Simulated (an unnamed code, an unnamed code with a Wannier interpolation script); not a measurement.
## Cd2SnO4 (Pbam): what limits a Wannier interpolation of GW

How do the Wannier model and the GW settings move the interpolated bands of Cd2SnO4 (Pbam)?

Calculated with the unnamed code; maximally localised Wannier functions, LDA, plane waves, PAW.

**1. The starting structure**

Symmetry: Pbam, No. 55, orthorhombic system. The conventional cell has a = 5.546 Å, b = 9.888 Å, c = 3.193 Å, α = 90.00°, β = 90.00°, γ = 90.00°. Nearest to Cd lie 6 O at 2.25 to 2.40 Å. Nearest to Sn lie 6 O at 2.05 to 2.10 Å. O has 1 Sn at 2.05 Å and 4 Cd at 2.32 to 2.34 Å nearest. O has 2 Sn at 2.10 Å and 2 Cd at 2.25 to 2.40 Å nearest. Farther neighbours and most contacts between anions are not listed.

Geometry: measured cell, ions relaxed with LDA. The runs that relaxed it are not among those shown. The default PAW set here is soft_2. Its files were made with PBE.

**2. Wannier model on 8×4×8**

Localised functions give a small Hamiltonian that interpolates between mesh points at no cost.

The input, input.yaml:

```yaml
crystal:
  lattice:
    - [5.546, 0.0, 0.0]
    - [0.0, 9.888, 0.0]
    - [0.0, 0.0, 3.193]
  atoms:
    - { symbol: Cd, position: [0.0595337399, 0.3236745959, 0.5] }
    - { symbol: Cd, position: [0.9404662601, 0.6763254041, 0.5] }
    - { symbol: Cd, position: [0.5595337399, 0.1763254041, 0.5] }
    - { symbol: Cd, position: [0.4404662601, 0.8236745959, 0.5] }
    - { symbol: Sn, position: [0.0, 0.0, 0.0] }
    - { symbol: Sn, position: [0.5, 0.5, 0.0] }
    - { symbol: O, position: [0.3653603451, 0.3066504116, 0.0] }
    - { symbol: O, position: [0.6346396549, 0.6933495884, 0.0] }
    - { symbol: O, position: [0.8653603451, 0.1933495884, 0.0] }
    - { symbol: O, position: [0.1346396549, 0.8066504116, 0.0] }
    - { symbol: O, position: [0.2371646379, 0.0382866214, 0.5] }
    - { symbol: O, position: [0.7628353621, 0.9617133786, 0.5] }
    - { symbol: O, position: [0.7371646379, 0.4617133786, 0.5] }
    - { symbol: O, position: [0.2628353621, 0.5382866214, 0.5] }
kpoints:
  mp_grid: { grid: [4, 2, 4] }
hamiltonian:
  xc: lda
scf:
  occupations: { method: fixed }
  n_extra_bands: 93
output:
  wannier:
    kmesh: [8, 4, 8]
    projections:
      - { species: Cd, l: s, shell: 5 }
      - { species: O, l: p, shell: 2 }
      - { species: Sn, l: s, shell: 5 }
      - { species: Sn, l: p, shell: 5 }
    minimise: true
    write_hr: true
    seedname: w
    conv_tol: 1.0e-07
    max_iter: 4000
    disentanglement:
      window: [6.22, 23.32]
      frozen_window: [6.22, 14.4]
      conv_tol: 1.0e-08
```

Run with:

```bash
> dft run input.yaml --threads 3 --pin off --max-ram 92160MiB --backend cuda --events-out ev --progress --plain --runs-dir out --devices 1 --max-vram 13GiB  # rebuilt from the run's record
```

Numbers of over 12 decimals in the logs are rounded to 6 here.

The program printed:

```text
scf.n_extra_bands = 93 over 78 filled bands (N_el = 156.0): the run solves 171 bands
GPUs: using 1 of 1 available (devices: 1).
Engine: dft, x86_64-unknown-linux-gnu
Pseudopotentials: kind: paw
Pseudopotential: Cd, paw, valence charge 20, recommended cutoff 420 eV (normal), Cd.paw
Pseudopotential: Sn, paw, valence charge 14, recommended cutoff 420 eV (normal), Sn.paw
Pseudopotential: O, paw, valence charge 6, recommended cutoff 420 eV (normal), O.paw
Functional definition: SPW92
  exchange = slater_x
  correlation = pw_c
device memory: the entry about to start is reckoned to put 5.0 GiB on a device that reports 62.8 GiB free (of which the cap on the GPU budget leaves the run 13.0 GiB)
GPU FFT provider: cuFFT
GPU libraries: cuBLAS 13.8.2, cuFFT 12.4.0, cuSOLVER 12.3.4
Crystal: 14 atoms, lattice volume = 175.100 Å³
Basis set: ecut = 420 eV, 3441 PW (Γ)
Bands: 171, of which v1, the nominal top of the filled ones, is band 78 counted from 1 (77 counted from 0)
Symmetry: 8 space group operations
Space group: Pbam (ITA 55), of the structure as read, at distance tolerance 5.6e-5 Å
k-points: 18 of 32
Non-local potential: Cd, projectors of the file, l = 0: 3, l = 1: 2, l = 2: 2, l = 3: 1
Non-local potential: Sn, projectors of the file, l = 0: 2, l = 1: 2, l = 2: 2, l = 3: 2
Non-local potential: O, projectors of the file, l = 0: 2, l = 1: 2, l = 2: 1
PAW form: soft (Blöchl's): semilocal exchange-correlation on the pseudo side does not see the compensation charge
PAW frozen core: Cd, regenerated for the run's functional, and the local potential with it (the file was generated under x = pbe(κ = 0.804, μ = 0.219515), c = pbe(β = 0.066725))
PAW frozen core: Sn, regenerated for the run's functional, and the local potential with it (the file was generated under x = pbe(κ = 0.804, μ = 0.219515), c = pbe(β = 0.066725))
PAW frozen core: O, regenerated for the run's functional, and the local potential with it (the file was generated under x = pbe(κ = 0.804, μ = 0.219515), c = pbe(β = 0.066725))
PAW one-centre angular grid: Cd, 590 points (default); XC on 64 Gauss nodes
PAW one-centre angular grid: Sn, 590 points (default); XC on 64 Gauss nodes
PAW one-centre angular grid: O, 110 points (default); XC on 64 Gauss nodes
Initial density: superposition of atomic densities (neutral atoms: chi_scale 0, normalization atom), corrected by the library's trained network
Initial wavefunctions: pseudopotential atomic-orbital guess
GPU buffer pool allocated for 69120 grid points (all kernels)
GPU transforms: local potential and band sums: pruned to the plane-wave sphere, on 40×72×24
Functional: x = slater, c = lda
[...]
SCF iter   4: F=—  HF=-48671.707646 eV  |F-HF|=—  |Δ(HF+E_count)|=   4.22e-4  Δρ=7.82e-4  dr2=5.82e-4  ethr=2.67e-6  ⟨swp⟩=2.2  Hψ=2184  notcnv=0  defer=1630
SCF iter   5: F=—  HF=-48671.708150 eV  |F-HF|=—  |Δ(HF+E_count)|=   5.03e-4  Δρ=1.08e-4  dr2=1.24e-5  ethr=3.73e-7  ⟨swp⟩=2.3  Hψ=2302  notcnv=0  defer=1554
SCF iter   6: F=—  HF=-48671.706884 eV  |F-HF|=—  |Δ(HF+E_count)|=   1.27e-3  Δρ=2.60e-5  dr2=7.47e-7  ethr=7.96e-9  ⟨swp⟩=2.3  Hψ=2587  notcnv=0  defer=1542
SCF iter   7: F=—  HF=-48671.706884 eV  |F-HF|=—  |Δ(HF+E_count)|=   3.57e-7  Δρ=1.86e-5  dr2=5.70e-7  ethr=6.41e-11  ⟨swp⟩=14.7  Hψ=23232  notcnv=0
SCF iter   8: F=-48671.706884 eV  HF=-48671.706884 eV  |F-HF|=6.90e-9  |Δ(HF+E_count)|=   1.05e-7  Δρ=3.10e-6  dr2=1.77e-8  ethr=6.41e-11  ⟨swp⟩=1.6  Hψ=5259  notcnv=0
SCF 1 converged in 8 iterations: F = -48671.706884 eV  dr2 = 1.77e-8
[...]
device memory: the entry about to start is reckoned to put 6.0 GiB (of the 6.1 GiB reckoned in all, the device holds 0.2 GiB already) on a device that reports 60.9 GiB free (of which the cap on the GPU budget leaves the run 12.8 GiB)
NSCF: frozen V_eff on 18 k-points
[...]
device memory: the entry about to start is reckoned to put 5.1 GiB on a device that reports 61.0 GiB free (of which the cap on the GPU budget leaves the run 13.0 GiB)
NSCF: frozen V_eff on 79 k-points
the Wannier pass solved 79 of the 256 points of its mesh, and has the states at the others by symmetry: states obtained by the crystal's operations at points that were solved too leave a residual of 1.11e-12 eV (read by the count's bands and the next), within 1.11e-5 eV
SCF converged after 8 iterations
Free energy (F): -48671.706884 eV
Harris-Foulkes:  -48671.706884 eV  (|F-HF|=6.90e-9)
Internal energy: -48671.706884 eV  (E = F + TS)
E sigma→0 (E₀):  -48671.706884 eV
Fermi energy:    10.900720 eV
--- Per-component energies (eV) ---
  E_band       = -1588.017535
  E_kinetic    = 3794.876269
  E_local      = -15612.565095  (includes V_loc(G=0)·N_el)
  E_nonlocal   = 522.393147
  E_hartree    = 7371.202423
  E_xc         = -2033.125721
  E_vxc        = -1821.469382  (∫ρ·V_xc dr)
  E_paw        = -24983.975433  (= ΣΔE_a)
  E_vpaw       = -3213.682532  (= ΣTr[D̂ρ^β])
  E_aug_tail   = 0.019694  (compensation charges beyond the density's cutoff)
  E_ewald      = -17735.223612
  E_core_change = 4.691444  (= ΣΔE_core)
  E_smearing   = -0.000000  (= −TS)
  E_closure    = 0.000000  (closes the sum)
  Σ components = -48671.706884   (vs F -48671.706884, Δ=0.00e0)
--- Band table (eV; the first three rows and the last of 18) ---
  k-point 0: bands = [... 74 lower, 10.1737, 10.7124, 10.8543, 10.8819, 11.4046, 14.6367, 14.7447, 16.1745, ... 89 higher]
  k-point 1: bands = [... 74 lower, 10.3531, 10.5899, 10.6433, 10.7968, 13.8896, 15.5555, 15.6015, 16.6765, ... 89 higher]
  k-point 2: bands = [... 74 lower, 10.4498, 10.6131, 10.8969, 10.9006, 16.0336, 16.1977, 16.3999, 16.4952, ... 89 higher]
  k-point 17: bands = [... 74 lower, 10.4140, 10.4140, 10.5598, 10.5598, 16.4266, 16.4266, 16.7757, 16.7757, ... 89 higher]
Wannier search: line search 1 of at most 4000: gauge-dependent spread (as the search counts it) 194.1605555 Å², largest recent change 5.5e0 Å² and fall left 1.5e2 Å² against conv_tol 1.0e-7 Å², 0 stops escaped
```

Wall time 38 s (1 × NVIDIA H100 80GB HBM3 (shared by 6 runs) with 3 threads of AMD EPYC 7R13 (Zen 3), shared host); peak memory 2 GiB; 63 s of CPU time.

This step gave:

```
gauge-invariant spread     : 76.42 Å²
diagonal spread            : 0.08668 Å²
off-diagonal spread        : 6.236 Å²
total spread               : 82.74 Å²
least projectability       : 2.03e-7
localisation steps         : 82
disentanglement steps      : 1362
r.m.s. interpolation error : 5.31e-4 eV
r.m.s. error near the gap  : 3.18e-4 eV
```

Near the gap the model misses directly solved bands by 0.3 meV r.m.s. and by 13 meV at most in the window tested. This tests the starting bands, not the corrections carried with them.

**3. Wannier model on 4×2×4**

Changes to input.yaml since step 2:

```diff
@@ -29,3 +29,3 @@
   wannier:
-    kmesh: [8, 4, 8]
+    kmesh: [4, 2, 4]
     projections:
```

The program printed:

```text
[...]
GPUs: using 1 of 1 available (devices: 1).
[...]
GPU FFT provider: cuFFT
GPU libraries: cuBLAS 13.8.2, cuFFT 12.4.0, cuSOLVER 12.3.4
Crystal: 14 atoms, lattice volume = 175.100 Å³
Basis set: ecut = 420 eV, 3441 PW (Γ)
Bands: 171, of which v1, the nominal top of the filled ones, is band 78 counted from 1 (77 counted from 0)
Symmetry: 8 space group operations
[...]
k-points: 18 of 32
[...]
GPU buffer pool allocated for 69120 grid points (all kernels)
[...]
SCF iter   1: F=—  HF=-48671.877108 eV  |F-HF|=—  |Δ(HF+E_count)|=         —  Δρ=1.98e-2  dr2=5.85e-1  ethr=1.77e-3  ⟨swp⟩=4.6  Hψ=9939  notcnv=0  defer=1603
[...]
SCF iter   8: F=-48671.706884 eV  HF=-48671.706884 eV  |F-HF|=6.90e-9  |Δ(HF+E_count)|=   1.05e-7  Δρ=3.10e-6  dr2=1.77e-8  ethr=6.41e-11  ⟨swp⟩=1.6  Hψ=5259  notcnv=0
SCF 1 converged in 8 iterations: F = -48671.706884 eV  dr2 = 1.77e-8
[...]
NSCF: frozen V_eff on 18 k-points
[...]
SCF converged after 8 iterations
Free energy (F): -48671.706884 eV
[...]
Internal energy: -48671.706884 eV  (E = F + TS)
E sigma→0 (E₀):  -48671.706884 eV
Fermi energy:    10.900720 eV
[...]
--- Band table (eV; the first three rows and the last of 18) ---
  k-point 0: bands = [... 74 lower, 10.1737, 10.7124, 10.8543, 10.8819, 11.4046, 14.6367, 14.7447, 16.1745, ... 89 higher]
  k-point 1: bands = [... 74 lower, 10.3531, 10.5899, 10.6433, 10.7968, 13.8896, 15.5555, 15.6015, 16.6765, ... 89 higher]
  k-point 2: bands = [... 74 lower, 10.4498, 10.6131, 10.8969, 10.9006, 16.0336, 16.1977, 16.3999, 16.4952, ... 89 higher]
  k-point 17: bands = [... 74 lower, 10.4140, 10.4140, 10.5598, 10.5598, 16.4266, 16.4266, 16.7757, 16.7757, ... 89 higher]
[...]
WARN: <dir> 98 periodic images of 82 elements of H(R) lie 4.88e-4 to 1.95e-3 Å beyond their element's nearest image, near the 9.77e-4 Å window within which an element is shared among its images; whether they share it moves the interpolated H(k) by 5.1e-3 eV (Frobenius norm, root mean square over the Brillouin zone); at the model's own mesh points H(k) does not change
```

The job ended after 10 s (1 × NVIDIA H100 80GB HBM3 (shared by 6 runs) with 3 threads; peak memory 1.1 GiB; 13 s of CPU time).

This step gave:

* gauge-invariant spread: 68.51 Å²
* diagonal spread: 0.09338 Å²
* off-diagonal spread: 6.130 Å²
* total spread: 74.74 Å²
* least projectability: 5.79e-6
* localisation steps: 40
* disentanglement steps: 464
* r.m.s. interpolation error: 0.009253 eV
* r.m.s. error near the gap: 0.006550 eV

Near the gap the model misses directly solved bands by 6.6 meV r.m.s. and by 145 meV at most in the window tested. This tests the starting bands, not the corrections carried with them.

Frozen up to 3.50 eV; above it the model need not follow the bands. The electronic bands at the labelled points (eV, zero at the valence-band top; v1 is the highest filled band, c1 the lowest empty one):

| point | v4 | v3 | v2 | v1 | c1 | c2 | c3 | c4 |
| --- | --- | --- | --- | --- | --- | --- | --- | --- |
| Γ | -0.73 | -0.19 | -0.05 | -0.02 | 0.50 | 3.74 | 3.85 | 5.36 |
| halfway | -0.63 | -0.32 | -0.24 | -0.16 | 1.64 | 3.96 | 4.12 | 4.86 |
| X | -0.59 | -0.59 | -0.47 | -0.47 | 3.27 | 3.27 | 4.59 | 4.59 |
| halfway | -0.60 | -0.60 | -0.46 | -0.46 | 3.40 | 3.40 | 4.35 | 4.35 |
| S | -0.61 | -0.61 | -0.46 | -0.46 | 3.62 | 3.62 | 4.06 | 4.06 |
| halfway | -0.49 | -0.49 | -0.20 | -0.20 | 2.56 | 2.56 | 4.92 | 4.92 |
| Y | -0.42 | -0.42 | -0.03 | -0.03 | 1.96 | 1.96 | 5.02 | 5.02 |
| halfway | -0.67 | -0.25 | -0.04 | -0.02 | 1.04 | 2.91 | 4.51 | 5.29 |
| Γ | -0.73 | -0.19 | -0.05 | -0.02 | 0.50 | 3.74 | 3.85 | 5.36 |
| halfway | -0.55 | -0.31 | -0.26 | -0.11 | 2.99 | 4.67 | 4.80 | 5.89 |
| Z | -0.45 | -0.29 | -0.01 | 0.00 | 5.17 | 5.60 | 6.03 | 6.21 |
| halfway | -0.56 | -0.35 | -0.30 | -0.13 | 5.30 | 5.47 | 5.98 | 6.12 |
| U | -0.48 | -0.48 | -0.32 | -0.32 | 5.53 | 5.53 | 6.56 | 6.56 |
| halfway | -0.48 | -0.48 | -0.33 | -0.33 | 5.55 | 5.55 | 6.66 | 6.66 |
| R | -0.49 | -0.49 | -0.34 | -0.34 | 5.57 | 5.57 | 6.61 | 6.61 |
| halfway | -0.39 | -0.39 | -0.18 | -0.18 | 5.40 | 5.40 | 6.43 | 6.43 |
| T | -0.31 | -0.31 | 0.00 | 0.00 | 5.38 | 5.38 | 6.10 | 6.10 |
| halfway | -0.37 | -0.29 | 0.00 | 0.00 | 5.23 | 5.53 | 6.04 | 6.17 |
| Z | -0.45 | -0.29 | -0.01 | 0.00 | 5.17 | 5.60 | 6.03 | 6.21 |
| jump to X | -0.59 | -0.59 | -0.47 | -0.47 | 3.27 | 3.27 | 4.59 | 4.59 |
| halfway | -0.54 | -0.54 | -0.39 | -0.39 | 4.57 | 4.57 | 5.50 | 5.50 |
| U | -0.48 | -0.48 | -0.32 | -0.32 | 5.53 | 5.53 | 6.56 | 6.56 |
| jump to Y | -0.42 | -0.42 | -0.03 | -0.03 | 1.96 | 1.96 | 5.02 | 5.02 |
| halfway | -0.37 | -0.37 | -0.17 | -0.17 | 3.41 | 3.41 | 5.79 | 5.79 |
| T | -0.31 | -0.31 | 0.00 | 0.00 | 5.38 | 5.38 | 6.10 | 6.10 |
| jump to S | -0.61 | -0.61 | -0.46 | -0.46 | 3.62 | 3.62 | 4.06 | 4.06 |

The same for Kohn-Sham, solved directly:

| point | v4 | v3 | v2 | v1 | c1 | c2 | c3 | c4 |
| --- | --- | --- | --- | --- | --- | --- | --- | --- |
| Γ | -0.73 | -0.19 | -0.05 | -0.02 | 0.50 | 3.73 | 3.84 | 5.27 |
| X | -0.59 | -0.59 | -0.47 | -0.47 | 3.27 | 3.27 | 4.58 | 4.58 |
| S | -0.61 | -0.61 | -0.46 | -0.46 | 3.62 | 3.62 | 4.05 | 4.05 |
| Y | -0.42 | -0.42 | -0.03 | -0.03 | 1.96 | 1.96 | 4.98 | 4.98 |
| Γ | -0.73 | -0.19 | -0.05 | -0.02 | 0.50 | 3.73 | 3.84 | 5.27 |
| Z | -0.45 | -0.29 | -0.01 | 0.00 | 5.13 | 5.30 | 5.50 | 5.59 |
| U | -0.48 | -0.48 | -0.32 | -0.32 | 5.49 | 5.49 | 5.71 | 5.71 |
| R | -0.49 | -0.49 | -0.34 | -0.34 | 5.52 | 5.52 | 5.87 | 5.87 |
| T | -0.31 | -0.31 | 0.00 | 0.00 | 5.36 | 5.36 | 5.51 | 5.51 |
| Z | -0.45 | -0.29 | -0.01 | 0.00 | 5.13 | 5.30 | 5.50 | 5.59 |
| X | -0.59 | -0.59 | -0.47 | -0.47 | 3.27 | 3.27 | 4.58 | 4.58 |
| U | -0.48 | -0.48 | -0.32 | -0.32 | 5.49 | 5.49 | 5.71 | 5.71 |
| Y | -0.42 | -0.42 | -0.03 | -0.03 | 1.96 | 1.96 | 4.98 | 4.98 |
| T | -0.31 | -0.31 | 0.00 | 0.00 | 5.36 | 5.36 | 5.51 | 5.51 |

(Part 1 of 2 ends here.)

[Paths, hosts, dates, memory and timing lines, banners, echoed tables and standing remarks are left out of the program output.]

[Logs are printed without paths, hosts, clocks, repeated set-up lines and the standing remarks that a program may print on its own settings, such as how far it seeks lower states.]

[Runs of the session that timed out or met a known fault of the program may be left out.]

[Hosts, paths, dates, database ids (printed as entryN), source tags and the programs' standing remarks are cut or masked in the printed files.]
